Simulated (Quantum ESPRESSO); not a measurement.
# LaN: band edges, effective masses and transport

How do electrons and holes move in LaN? Find the band edges, their curvature and the transport coefficients against doping.

Calculated with Quantum ESPRESSO 7.5; DFT LDA, scalar-relativistic, plane waves, GBRV ultrasoft pseudopotentials.

### Step 1. Set-up

Symmetry: P4/nmm, No. 129, tetragonal system. The conventional cell has a = 4.458 Å, b = 4.458 Å, c = 3.756 Å, α = 90.00°, β = 90.00°, γ = 90.00°. Nearest to La lie 4 N at 2.44 Å. Nearest to N lie 4 La at 2.44 Å. Farther neighbours and most contacts between anions are not listed.

### Step 2. A first look on a coarse mesh

A cheap first run: it tells metal from semiconductor and sets the mesh and the occupations of what follows.

probe.in

```
&control
   calculation = 'scf'
   prefix = 'x'
   outdir = './tmp'
   pseudo_dir = './pseudo'
   tprnfor = .true.
   tstress = .true.
   verbosity = 'high'
/
&system
   ibrav = 0
   nat = 4
   ntyp = 2
   ecutwfc = 45.0
   ecutrho = 270.0
   occupations = 'smearing'
   smearing = 'gaussian'
   degauss = 0.01
/
&electrons
   conv_thr = 1.0d-07
   mixing_beta = 0.7
   electron_maxstep = 100
/
ATOMIC_SPECIES
 La    138.9055  La.upf
 N      14.0070  N.upf
CELL_PARAMETERS angstrom
     4.458485000    0.000000000    0.000000000
     0.000000000    4.458485000    0.000000000
     0.000000000    0.000000000    3.756109000
ATOMIC_POSITIONS crystal
 La     0.500000000   0.000000000   0.261490000
 La     0.000000000   0.500000000   0.738510000
 N      0.500000000   0.500000000   0.000000000
 N      0.000000000   0.000000000   0.000000000
K_POINTS automatic
 4 4 6 0 0 0
```

On the command line:

```
OMP_NUM_THREADS=1 mpirun -n 4 pw.x -nk 4 -in probe.in > probe.out
```

Log:

```text
Program PWSCF v.7.5

     This program is part of the open-source Quantum ESPRESSO suite
     for quantum simulation of materials; please cite
         "P. Giannozzi et al., J. Phys.:Condens. Matter 21 395502 (2009);
         "P. Giannozzi et al., J. Phys.:Condens. Matter 29 465901 (2017);
         "P. Giannozzi et al., J. Chem. Phys. 152 154105 (2020);
     in publications or presentations arising from this work. More details at

     Message from routine setup:
     using ibrav=0 with symmetry is DISCOURAGED, use correct ibrav instead

     G-vector sticks info
     --------------------
     sticks:   dense  smooth     PW     G-vecs:    dense   smooth      PW
     Sum        1533    1005    305                37713    20515    3433

     Using Slab Decomposition

     bravais-lattice index     =            0
     lattice parameter (alat)  =       8.4253  a.u.
     unit-cell volume          =     503.8594 (a.u.)^3
     number of atoms/cell      =            4
     number of atomic types    =            2
     number of electrons       =        32.00
     number of Kohn-Sham states=           20
     kinetic-energy cutoff     =      45.0000  Ry
     charge density cutoff     =     270.0000  Ry
     scf convergence threshold =      1.0E-07
     mixing beta               =       0.7000
     number of iterations used =            8  plain     mixing
     Exchange-correlation= SLA  PZ   NOGX NOGC
                           (   1   1   0   0   0   0   0)

     celldm(1)=   8.425316  celldm(2)=   0.000000  celldm(3)=   0.000000
     celldm(4)=   0.000000  celldm(5)=   0.000000  celldm(6)=   0.000000

     crystal axes: (cart. coord. in units of alat)
               a(1) = (   1.000000   0.000000   0.000000 )
               a(2) = (   0.000000   1.000000   0.000000 )
               a(3) = (   0.000000   0.000000   0.842463 )

     reciprocal axes: (cart. coord. in units 2 pi/alat)
               b(1) = (  1.000000  0.000000  0.000000 )
               b(2) = (  0.000000  1.000000  0.000000 )
               b(3) = (  0.000000  0.000000  1.186996 )

     PseudoPot. # 1 for La read from file:
     ./pseudo/La.upf
     Pseudo is Ultrasoft + core correction, Zval = 11.0
     Using radial grid of  995 points,  8 beta functions with:
                l(1) =   0
                l(2) =   0
                l(3) =   1
                l(4) =   1
                l(5) =   2
                l(6) =   2
                l(7) =   3
                l(8) =   3
     Q(r) pseudized with  8 coefficients,  rinner =    1.700   1.700   1.700
                                                       1.700   1.700   1.700
                                                       1.700

     PseudoPot. # 2 for N  read from file:
     ./pseudo/N.upf
     Pseudo is Ultrasoft + core correction, Zval =  5.0
     Using radial grid of  729 points,  4 beta functions with:
                l(1) =   0
                l(2) =   0
                l(3) =   1
                l(4) =   1
     Q(r) pseudized with  8 coefficients,  rinner =    0.900   0.900   0.900

     atomic species   valence    mass     pseudopotential
     La               11.00   138.90550     La( 1.00)
     N                 5.00    14.00700     N ( 1.00)

     16 Sym. Ops., with inversion, found ( 8 have fractional translation)

                                    s                        frac. trans.

      isym =  1     identity

 cryst.   s( 1) = (     1          0          0      )
                  (     0          1          0      )
                  (     0          0          1      )

 cart.    s( 1) = (  1.0000000  0.0000000  0.0000000 )
                  (  0.0000000  1.0000000  0.0000000 )
                  (  0.0000000  0.0000000  1.0000000 )

      isym =  2     180 deg rotation - cart. axis [0,0,1]

 cryst.   s( 2) = (    -1          0          0      )
                  (     0         -1          0      )
                  (     0          0          1      )

 cart.    s( 2) = ( -1.0000000  0.0000000  0.0000000 )
                  (  0.0000000 -1.0000000  0.0000000 )
                  (  0.0000000  0.0000000  1.0000000 )

      isym =  3     180 deg rotation - cart. axis [0,1,0]

 cryst.   s( 3) = (    -1          0          0      )    f =(  0.5000000 )
                  (     0          1          0      )       ( -0.5000000 )
                  (     0          0         -1      )       (  0.0000000 )

 cart.    s( 3) = ( -1.0000000  0.0000000  0.0000000 )    f =(  0.5000000 )
                  (  0.0000000  1.0000000  0.0000000 )       ( -0.5000000 )
                  (  0.0000000  0.0000000 -1.0000000 )       (  0.0000000 )

      isym =  4     180 deg rotation - cart. axis [1,0,0]

 cryst.   s( 4) = (     1          0          0      )    f =(  0.5000000 )
                  (     0         -1          0      )       (  0.5000000 )
                  (     0          0         -1      )       (  0.0000000 )

 cart.    s( 4) = (  1.0000000  0.0000000  0.0000000 )    f =(  0.5000000 )
                  (  0.0000000 -1.0000000  0.0000000 )       (  0.5000000 )
                  (  0.0000000  0.0000000 -1.0000000 )       (  0.0000000 )

      isym =  5     180 deg rotation - cart. axis [1,1,0]

 cryst.   s( 5) = (     0          1          0      )
                  (     1          0          0      )
                  (     0          0         -1      )

 cart.    s( 5) = (  0.0000000  1.0000000  0.0000000 )
                  (  1.0000000  0.0000000  0.0000000 )
                  (  0.0000000  0.0000000 -1.0000000 )

      isym =  6     180 deg rotation - cart. axis [1,-1,0]

 cryst.   s( 6) = (     0         -1          0      )
                  (    -1          0          0      )
                  (     0          0         -1      )

 cart.    s( 6) = (  0.0000000 -1.0000000  0.0000000 )
                  ( -1.0000000  0.0000000  0.0000000 )
                  (  0.0000000  0.0000000 -1.0000000 )

      isym =  7      90 deg rotation - cart. axis [0,0,-1]

 cryst.   s( 7) = (     0         -1          0      )    f =(  0.5000000 )
                  (     1          0          0      )       (  0.5000000 )
                  (     0          0          1      )       (  0.0000000 )

 cart.    s( 7) = (  0.0000000  1.0000000  0.0000000 )    f =(  0.5000000 )
                  ( -1.0000000  0.0000000  0.0000000 )       (  0.5000000 )
                  (  0.0000000  0.0000000  1.0000000 )       (  0.0000000 )

      isym =  8      90 deg rotation - cart. axis [0,0,1]

 cryst.   s( 8) = (     0          1          0      )    f =(  0.5000000 )
[...]
occupation numbers
[...]
k = 0.2500 0.2500 0.1978 (  2574 PWs)   bands (ev):

[...]
occupation numbers
[...]
k = 0.2500 0.2500 0.3957 (  2580 PWs)   bands (ev):

[...]
occupation numbers
[...]
k = 0.2500 0.2500-0.5935 (  2564 PWs)   bands (ev):

[...]
occupation numbers
[...]
k = 0.2500-0.5000 0.0000 (  2568 PWs)   bands (ev):

[...]
occupation numbers
[...]
k = 0.2500-0.5000 0.1978 (  2576 PWs)   bands (ev):

[...]
occupation numbers
[...]
k = 0.2500-0.5000 0.3957 (  2572 PWs)   bands (ev):

[...]
occupation numbers
[...]
k = 0.2500-0.5000-0.5935 (  2552 PWs)   bands (ev):

[...]
occupation numbers
[...]
k =-0.5000-0.5000 0.0000 (  2560 PWs)   bands (ev):

[...]
13.4464  13.4464  14.0706  14.0706

     occupation numbers
[...]
0.0000   0.0000   0.0000   0.0000

          k =-0.5000-0.5000 0.1978 (  2596 PWs)   bands (ev):

[...]
13.8193  13.8193  14.3609  14.3609

     occupation numbers
[...]
0.0000   0.0000   0.0000   0.0000

          k =-0.5000-0.5000 0.3957 (  2556 PWs)   bands (ev):

   -19.4288 -19.4288  -4.6869  -4.6869  -3.6230  -3.6230  -3.1634  -3.1634
     2.0509   2.0509   9.7038   9.7038  10.4134  10.4134  10.5938  10.5938
    14.4349  14.4350  14.5356  14.5356

     occupation numbers
     1.0000   1.0000   1.0000   1.0000   1.0000   1.0000   1.0000   1.0000
     1.0000   1.0000   1.0000   1.0000   1.0000   1.0000   1.0000   1.0000
     0.0000   0.0000   0.0000   0.0000

          k =-0.5000-0.5000-0.5935 (  2568 PWs)   bands (ev):

   -19.4112 -19.4112  -4.4070  -4.4070  -3.8126  -3.8126  -3.4696  -3.4696
     2.0461   2.0461  10.0145  10.0145  10.4583  10.4583  10.4841  10.4841
    14.4908  14.4908  14.5157  14.5157

     occupation numbers
     1.0000   1.0000   1.0000   1.0000   1.0000   1.0000   1.0000   1.0000
     1.0000   1.0000   1.0000   1.0000   1.0000   1.0000   1.0000   1.0000
     0.0000   0.0000   0.0000   0.0000

     the Fermi energy is    12.7253 ev

!    total energy              =    -245.10622256 Ry
     estimated scf accuracy    <       0.00000002 Ry
     smearing contrib. (-TS)   =      -0.00000000 Ry
     internal energy E=F+TS    =    -245.10622256 Ry

     The total energy is F=E-TS. E is the sum of the following terms:
     one-electron contribution =      -2.42289412 Ry
     hartree contribution      =      20.88472307 Ry
     xc contribution           =    -108.64666716 Ry
     ewald contribution        =    -154.92138435 Ry

     convergence has been achieved in  14 iterations

     negative rho (up, down):  1.080E-01 0.000E+00

     Forces acting on atoms (cartesian axes, Ry/au):

     atom    1 type  1   force =     0.00000000    0.00000000   -0.00813923
     atom    2 type  1   force =     0.00000000    0.00000000    0.00813923
     atom    3 type  2   force =     0.00000000    0.00000000    0.00000000
     atom    4 type  2   force =     0.00000000    0.00000000    0.00000000
     The non-local contrib.  to forces
     atom    1 type  1   force =     0.00000000    0.00000000    0.21706237
     atom    2 type  1   force =     0.00000000    0.00000000   -0.21706237
     atom    3 type  2   force =     0.00000000    0.00000000   -0.00000000
     atom    4 type  2   force =     0.00000000    0.00000000   -0.00000000
     The ionic contribution  to forces
     atom    1 type  1   force =     0.00000000   -0.00000000    3.15025150
     atom    2 type  1   force =    -0.00000000   -0.00000000   -3.15025150
     atom    3 type  2   force =     0.00000000    0.00000000   -0.00000000
     atom    4 type  2   force =    -0.00000000   -0.00000000    0.00000000
     The local contribution  to forces
     atom    1 type  1   force =     0.00000000    0.00000000   -3.40170432
     atom    2 type  1   force =     0.00000000    0.00000000    3.40170432
     atom    3 type  2   force =     0.00000000    0.00000000    0.00000000
     atom    4 type  2   force =     0.00000000    0.00000000   -0.00000000
     The core correction contribution to forces
[...]
The Hubbard contrib.    to forces
     atom    1 type  1   force =     0.00000000    0.00000000    0.00000000
     atom    2 type  1   force =     0.00000000    0.00000000    0.00000000
     atom    3 type  2   force =     0.00000000    0.00000000    0.00000000
     atom    4 type  2   force =     0.00000000    0.00000000    0.00000000
     The SCF correction term to forces
     atom    1 type  1   force =    -0.00000000    0.00000000    0.00006021
     atom    2 type  1   force =    -0.00000000   -0.00000000   -0.00006021
     atom    3 type  2   force =     0.00000000   -0.00000000    0.00000000
     atom    4 type  2   force =    -0.00000000   -0.00000000   -0.00000000

     Total force =     0.011511     Total SCF correction =     0.000085

     Computing stress (Cartesian axis) and pressure

     negative rho (up, down):  1.080E-01 0.000E+00
          total   stress  (Ry/bohr**3)                   (kbar)     P=      -63.21
  -0.00047163   0.00000000   0.00000000          -69.38        0.00        0.00
   0.00000000  -0.00047163   0.00000000            0.00      -69.38        0.00
   0.00000000   0.00000000  -0.00034573            0.00        0.00      -50.86

     kinetic stress (kbar)  11348.96      0.00      0.00
                                0.00  11348.96      0.00
                                0.00      0.00  11007.13

     local   stress (kbar)   1680.34     -0.00     -0.00
                               -0.00   1680.34      0.00
                               -0.00      0.00  10470.37

     nonloc. stress (kbar)    990.41      0.00      0.00
                                0.00    990.41      0.00
                                0.00      0.00   1109.68

     hartree stress (kbar)   3070.22      0.00     -0.00
                                0.00   3070.22      0.00
                               -0.00      0.00    -43.01

     exc-cor stress (kbar)  20335.81      0.00      0.00
                                0.00  20335.81      0.00
                                0.00      0.00  20335.81

     corecor stress (kbar) -24229.70      0.00     -0.00
                                0.00 -24229.70      0.00
                               -0.00      0.00 -24231.37

     ewald   stress (kbar) -13265.43      0.00      0.00
                                0.00 -13265.43     -0.00
                                0.00     -0.00 -18699.47

     hubbard stress (kbar)      0.00      0.00      0.00
                                0.00      0.00      0.00
[...]
DFT-D   stress (kbar)      0.00      0.00      0.00
[...]
XDM     stress (kbar)      0.00      0.00      0.00
[...]
dft-nl  stress (kbar)      0.00      0.00      0.00
                                0.00      0.00      0.00
                                0.00      0.00      0.00

     TS-vdW  stress (kbar)      0.00      0.00      0.00
                                0.00      0.00      0.00
                                0.00      0.00      0.00

     MDB     stress (kbar)      0.00      0.00      0.00
                                0.00      0.00      0.00
                                0.00      0.00      0.00

     3D-RISM stress (kbar)      0.00      0.00      0.00
                                0.00      0.00      0.00
                                0.00      0.00      0.00

     Writing all to output data dir ./tmp/x.save/ :
     XML data file, charge density, pseudopotentials, collected wavefunctions

   JOB DONE.
```

Run time: 12 s. Hardware: 4 MPI ranks of Intel Xeon Platinum 8488C (Sapphire Rapids), shared host; peak memory 0.16 GiB.

A gap read on the k-mesh alone can miss the band edges.

Numbers from this step:

- free energy: -3334.8400 eV
- energy per atom: -833.7100 eV
- volume per atom: 18.67 Å³
- pressure: -6.321 GPa
- gap on the ground-state mesh: 1.597 eV

Force by atom:

```csv
atom,x (eV/Å),y (eV/Å),z (eV/Å),size
La1,0.000,0.000,-0.209,0.209
La2,0.000,0.000,0.209,0.209
N3,0.000,0.000,0.000,0.000
N4,0.000,0.000,0.000,0.000
```

The cell starts stretched (-6.3 GPa), and the mesh shows a gap of 1.60 eV.

(Continued in part 2 of 7.)

[Launcher and loader lines and one remark on files are left out of these logs.]

[Logs are printed without paths, hosts, clocks, repeated set-up lines and the standing remarks that a program may print on its own settings, such as how far it seeks lower states.]

[Hosts, paths, dates, database ids (printed as entryN), source tags and the programs' standing remarks are cut or masked in the printed files.]
